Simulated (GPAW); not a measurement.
## Magnetic state of NiI2 from several starts

Wanted: the moments of NiI2 and the energy of each order that was tried.

Calculated with GPAW 26.7.0; PBE with U = 6 eV on Ni d; plane waves with GPAW's PAW setups, scalar-relativistic.

The database entry behind the starting cell differs from later determinations by our own check (c about 0.7 % short), so it need not match the best structure at ambient conditions.

### Step 1. The starting structure

The structure is trigonal, space group R-3m (No. 166). Conventional cell: a = 3.903 Å, b = 3.903 Å, c = 19.670 Å, α = 90.00°, β = 90.00°, γ = 120.00°. Nearest to Ni lie 6 I at 2.79 Å. Nearest to I lie 3 Ni at 2.79 Å. Farther neighbours and most contacts between anions are not listed.

Coordinates:

```
Ni I
1.0
     1.95150    1.12670    6.55667
    -1.95150    1.12670    6.55667
     0.00000   -2.25340    6.55667
Ni I
1 2
Cartesian
  0.0000 0.0000 0.0000
  0.0000 0.0000 4.9175
  0.0000 0.0000 14.7525
```

### Step 2. Order 1, typed as ferro +

Parallel moments need no larger cell; this start tests for a ferromagnetic state only. A Hubbard U of customary size acts on the open shell; it was not fitted to this crystal.

Contents of order1.py:

```python
import json
import numpy as np
from ase import Atoms
from ase.parallel import paropen, parprint
from gpaw import GPAW

atoms = Atoms(['Ni', 'I', 'I'],
    cell=[[1.9515, 1.12669905, 6.55666667],
         [-1.9515, 1.12669905, 6.55666667],
         [0.0, -2.2533981, 6.55666667]],
    scaled_positions=[[0.0, 0.0, 0.0],
         [0.25, 0.25, 0.25],
         [0.75, 0.75, 0.75]],
    pbc=True,
    magmoms=[2.0, 0.0, 0.0])
atoms.calc = GPAW(mode={'name': 'pw', 'ecut': 550},
    xc='PBE',
    kpts={'size': (8, 8, 8), 'gamma': True},
    occupations={'name': 'fermi-dirac', 'width': 0.05},
    convergence={'density': 1e-05, 'energy': 1e-05},
    maxiter=200,
    setups={'Ni': ':d,6.0'},
    symmetry={'tolerance': 1e-4},
    txt='order1.txt')
e = atoms.get_potential_energy(force_consistent=True)
res = {'free_energy': e, 'energy_sigma0': atoms.get_potential_energy(), 'fermi_energy': atoms.calc.get_fermi_level()}
res['moments'] = atoms.get_magnetic_moments().tolist()
res['total'] = atoms.get_magnetic_moment()
parprint('site moments (muB):', np.round(res['moments'], 3))
parprint(f"total moment: {res['total']:.3f} muB")
parprint(f'free energy: {e:.6f} eV')
atoms.calc.write('order1.gpw')
with paropen('results.json', 'w') as f:
    json.dump(res, f)
```

Run with:

```
$ OMP_NUM_THREADS=1 mpirun -n 4 gpaw python order1.py > order1.log
```

Output:

```text
UserWarning: The angles between your unit-cell vectors are 32.7, 32.7 and 32.7 degrees.  Results may be wrong!  Please Niggli-reduce your unit-cell so that the angles are closer to 90 degrees:

  from ase.build import niggli_reduce
  niggli_reduce(atoms)

UserWarning: The angles between your unit-cell vectors are 32.7, 32.7 and 32.7 degrees.  Results may be wrong!  Please Niggli-reduce your unit-cell so that the angles are closer to 90 degrees:

  from ase.build import niggli_reduce
  niggli_reduce(atoms)

UserWarning: The angles between your unit-cell vectors are 32.7, 32.7 and 32.7 degrees.  Results may be wrong!  Please Niggli-reduce your unit-cell so that the angles are closer to 90 degrees:

  from ase.build import niggli_reduce
  niggli_reduce(atoms)

UserWarning: The angles between your unit-cell vectors are 32.7, 32.7 and 32.7 degrees.  Results may be wrong!  Please Niggli-reduce your unit-cell so that the angles are closer to 90 degrees:

  from ase.build import niggli_reduce
  niggli_reduce(atoms)

site moments (muB): [1.663 0.096 0.096]
total moment: 2.000 muB
free energy: -9.035593 eV

--- order1.txt ---
Input parameters:
  mode=PW(ecut=550),
  convergence={'density': 1e-05, 'energy': 1e-05},
  kpts=MonkhorstPack(size=(8, 8, 8), gamma=True),
  maxiter=200,
  occupations=Occupations(name='fermi-dirac', width=0.05),
  setups={'Ni': ':d,6.0'},
  symmetry=Symmetry(tolerance=0.0001),
  xc=XC(name='PBE')

Diagonalizing LCAO Hamiltonian
Converting LCAO to pw mode

       I

       I

       Ni

Atoms  # Å, Bohr magnetons
|   | symbol |         x |        y |         z |    initial magnetic moments |
|---|--------|-----------|----------|-----------|-----------------------------|
| 0 |     Ni |  0.000000 | 0.000000 |  0.000000 | ( 0.0000,  0.0000,  2.0000) |
| 1 |      I |  0.000000 | 0.000000 |  4.917500 | ( 0.0000,  0.0000,  0.0000) |
| 2 |      I | -0.000000 | 0.000000 | 14.752500 | ( 0.0000,  0.0000,  0.0000) |

Unit cell  # Å
| periodic |         x |         y |        z |  lengths |    angles |
|----------|-----------|-----------|----------|----------|-----------|
|      yes |  1.951500 |  1.126699 | 6.556667 | 6.933086 | 32.696680 |
|      yes | -1.951500 |  1.126699 | 6.556667 | 6.933086 | 32.696680 |
|      yes |  0.000000 | -2.253398 | 6.556667 | 6.933086 | 32.696680 |

Number of symmetries: 12

BZ-sampling:
  Number of BZ points: 512
  Number of IBZ points: 65

  Monkhorst-Pack size: [8, 8, 8]
  Monkhorst-Pack shift: [0.0625, 0.0625, 0.0625]

K-points  # in reciprocal-cell coordinates
|     |                                coordinates |     weight |
|-----|--------------------------------------------|------------|
|   0 | (  0.00000000,   0.00000000,   0.00000000) | 0.00195312 |
|   1 | (  0.12500000,   0.00000000,  -0.12500000) | 0.01171875 |
|   2 | (  0.12500000,   0.00000000,   0.00000000) | 0.01171875 |
|   3 | (  0.12500000,   0.12500000,  -0.12500000) | 0.01171875 |
|   4 | (  0.12500000,   0.12500000,   0.00000000) | 0.01171875 |
|   5 | (  0.12500000,   0.12500000,   0.12500000) | 0.00390625 |
|   6 | (  0.25000000,  -0.12500000,  -0.12500000) | 0.01171875 |
|   7 | (  0.25000000,   0.00000000,  -0.25000000) | 0.01171875 |
|   8 | (  0.25000000,   0.00000000,  -0.12500000) | 0.02343750 |
|   9 | (  0.25000000,   0.00000000,   0.00000000) | 0.01171875 |
| ... |                                            |            |
|  64 | (  0.50000000,   0.50000000,   0.50000000) | 0.00195312 |

Plane wave coefficients: 2576
Cutoff: 550.0 eV

Spin-components: 2 (collinear spins)
Bands:           20
Projectors:      16
Spin-degeneracy: 1
Datatype:        complex128

Parallelization:
  kpt:    4
  domain: 1
  band:   1

Density:
  Valence electrons: 30.0
  Components: 2
  Grid points: [40 40 40]
  Charge: 0.0  # |e|

Potential:
  Grid points: [40 40 40]

species:
  Ni:
    name:    Nickel
    Z:       28.0
    valence: 16
    core:    12
    charge:  0.0  # [|e|]
    Hubbard: {U: 6.0,  # eV
              l: 2,
              scale: True}
    compensation charges:
      type: gauss
      rc: 0.36  # [Å]
      lmax: 2
    cutoffs:
      filter: 2.14  # [Å]
      core: 1.98  # [Å]
    projectors
    | kind |    occ | energy [eV] | rcut [Å] |
    |------|--------|-------------|----------|
    |   4s |  2.000 |      -5.642 |    1.164 |
    |   3p |  6.000 |     -71.394 |    1.207 |
    |   4p |  0.000 |      -1.226 |    1.207 |
    |   3d |  8.000 |      -8.875 |    1.138 |
    |    s |        |      21.570 |    1.164 |
    |    d |        |      18.337 |    1.138 |

    Using partial waves for Ni as LCAO basis

  I:
    name:    Iodine
    Z:       53.0
    valence: 7
    core:    46
    charge:  0.0  # [|e|]
    compensation charges:
      type: gauss
      rc: 0.37  # [Å]
      lmax: 2
    cutoffs:
      filter: 2.06  # [Å]
      core: 2.90  # [Å]
    projectors
    | kind |    occ | energy [eV] | rcut [Å] |
    |------|--------|-------------|----------|
    |   5s |  2.000 |     -17.382 |    1.164 |
    |   5p |  5.000 |      -7.088 |    1.164 |
    |    s |        |       9.829 |    1.164 |
    |    p |        |      20.123 |    1.164 |
    |    d |        |       0.000 |    1.164 |

    Using partial waves for I as LCAO basis

Reference energy: -428449.589780  # eV

eigensolver:
  PPCG
  Converge bands: occupied
  niter=2

density mixing:
  MSR1-Mixer
  Pratt-step length: 0.05
  Maximum mixing coefficient: 0.75
  Old densities: 10
  SVD Regularization: 0.005
  Good broyden scale: 1.0
  Trust region scale: 1.0
  Backstep threshold: 4.0
  History deletion threshold: 6.0
  Fourier metric: weight=20.0, sigma=0.015

occupation numbers:
  Fermi-Dirac:
    width: 0.0500  # eV

poisson solver:
  ecut: 4400.0  # eV

xc functional:
  name: PBE with 2 nearest neighbor stencil

convergence criteria:
- Maximum integral of absolute [dens]ity change: 1e-05 electrons / valence electron
- Maximum [total energy] change in last 3 cyles: 1e-05 eV / valence electron
- Maximum integral of absolute [eigenst]ate change: 4e-08 eV^2 / valence electron
maximum number of iterations: 200

SCF iterations
|iter     |      energy | eigst |  dens |  magmom |
|---------|-------------|-------|-------|---------|
|iter:   1|       0s |   -8.942659 | +0.12 |       |  +2.0007|
|iter:   2|       6s |   -7.311051 | -1.47 | -0.78 |  +1.9403|
|iter:   3|      11s |   -7.265801 | -1.47 | -0.93 |  +1.8905|
|iter:   4|      17s |   -7.638473 | -1.93 | -1.34 |  +1.8991|
|iter:   5|      23s |   -8.732580 | -1.32 | -1.42 |  +1.9910|
|iter:   6|      29s |   -8.996154 | -2.04 | -1.96 |  +2.0008|
|iter:   7|      35s |   -9.031197 | -2.91 | -1.81 |  +1.9428|
|iter:   8|      40s |   -9.034257 | -3.40 | -2.04 |  +1.9355|
|iter:   9|      46s |   -9.035483 | -3.12 | -2.25 |  +1.9568|
|iter:  10|      52s |   -9.035464 | -3.95 | -2.58 |  +1.9868|
|iter:  11|      58s |   -9.035537c| -4.65 | -2.94 |  +2.0011|
|iter:  12|      64s |   -9.035571c| -4.99 | -3.08 |  +2.0016|
|iter:  13|      69s |   -9.035577c| -5.94 | -3.54 |  +2.0010|
|iter:  14|      75s |   -9.035588c| -6.43 | -4.01 |  +2.0002|
|iter:  15|      81s |   -9.035593c| -6.26 | -4.22 |  +1.9996|
|iter:  16|      87s |   -9.035593c| -7.51c| -4.51 |  +1.9999|
|iter:  17|      89s |   -9.035593c| -7.77c| -4.94 |  +2.0000|
|iter:  18|      92s |   -9.035593c| -8.12c| -5.74c|  +2.0000|

Converged in 18 steps
Energy contributions relative to reference atoms: (reference = -428449.589780)

Energy contributions:
  Kinetic:          35.445946
  Coulomb:         -29.748881
  Zero:              0.008330
  External:          0.000000
  Xc:              -14.740988
  Entropy:          -0.000000
  Spinorbit:         0.000000
  ----------------------------
  Free energy:      -9.035593
  Extrapolated:     -9.035593

dipole moment: (-0.000000, 0.000000, -39.629614)  # |e|*Ang

Total magnetic moment: (0.000000, 0.000000, 1.999999)

Local magnetic moments
|        x |        y |        z |
|----------|----------|----------|
| 0.000000 | 0.000000 | 1.663478 |  # Ni   0
| 0.000000 | 0.000000 | 0.095512 |  # I    1
| 0.000000 | 0.000000 | 0.095512 |  # I    2

Fermi level: 5.390
Eigenvalues  # (at kpt = [0.000, 0.000, 0.000])
| band index |      eig [eV] | occ [0-1] |      eig [eV] | occ [0-1] |
|------------|---------------|-----------|---------------|-----------|
|          0 |       -60.666 |     1.000 |       -58.606 |     1.000 |
|        ... |               |           |               |           |
|          7 |        -1.415 |     1.000 |        -0.049 |     1.000 |
|          8 |        -1.035 |     1.000 |         0.530 |     1.000 |
|          9 |        -1.034 |     1.000 |         3.323 |     1.000 |
|         10 |         0.010 |     1.000 |         3.325 |     1.000 |
|         11 |         4.117 |     1.000 |         4.230 |     1.000 |
|         12 |         4.268 |     1.000 |         4.389 |     1.000 |
|         13 |         4.268 |     1.000 |         4.389 |     1.000 |
|         14 |         4.299 |     1.000 |         6.796 |     0.000 |
|         15 |         4.299 |     1.000 |         6.799 |     0.000 |
|         16 |         8.126 |     0.000 |         8.331 |     0.000 |
|         17 |         9.254 |     0.000 |         9.325 |     0.000 |
|         18 |        11.013 |     0.000 |        11.148 |     0.000 |
|         19 |        11.014 |     0.000 |        11.149 |     0.000 |

Gap: 1.761 eV
Transition (v -> c):
  (s=0, k=42, n=15, [0.38, 0.38, 0.25]) -> (s=1, k=7, n=14, [0.25, 0.00, -0.25])
Direct/indirect transitions are different
Direct gap: 2.086 eV
Transition at: (s=0->1, k=11, n=15, [0.25, 0.12, -0.12])
```

Run time: 1.7 min. Hardware: 4 MPI ranks of Arm Neoverse V2, shared host; peak memory 1.3 GiB; 6.8 min of CPU time.

The program warns that the cell vectors are strongly skewed. A reduced cell would be the safer input.

Spin moment in the augmentation sphere by atom:

| atom | spin moment in the augmentation sphere (μB) |
| --- | --- |
| Ni1 | 1.66 |
| I2 | 0.10 |
| I3 | 0.10 |

Numbers from this step:

```yaml
magnetization: 2.000 μB
final_state: ferromagnetic
```

After 18 cycles the largest moment stands at 1.66 μB.

(Part 1 of 2 ends here.)

[Logs and program files are shortened in this print: banners, set-up blocks, solver, clock and traceback lines can be left out without a mark of their own.]

[Logs are printed without paths, hosts, clocks, repeated set-up lines and the standing remarks that a program may print on its own settings, such as how far it seeks lower states.]

[Hosts, paths, dates, database ids (printed as entryN), source tags and the programs' standing remarks are cut or masked in the printed files.]

[Where a cell is said to come from a database of computed structures, the database is the Materials Project.]
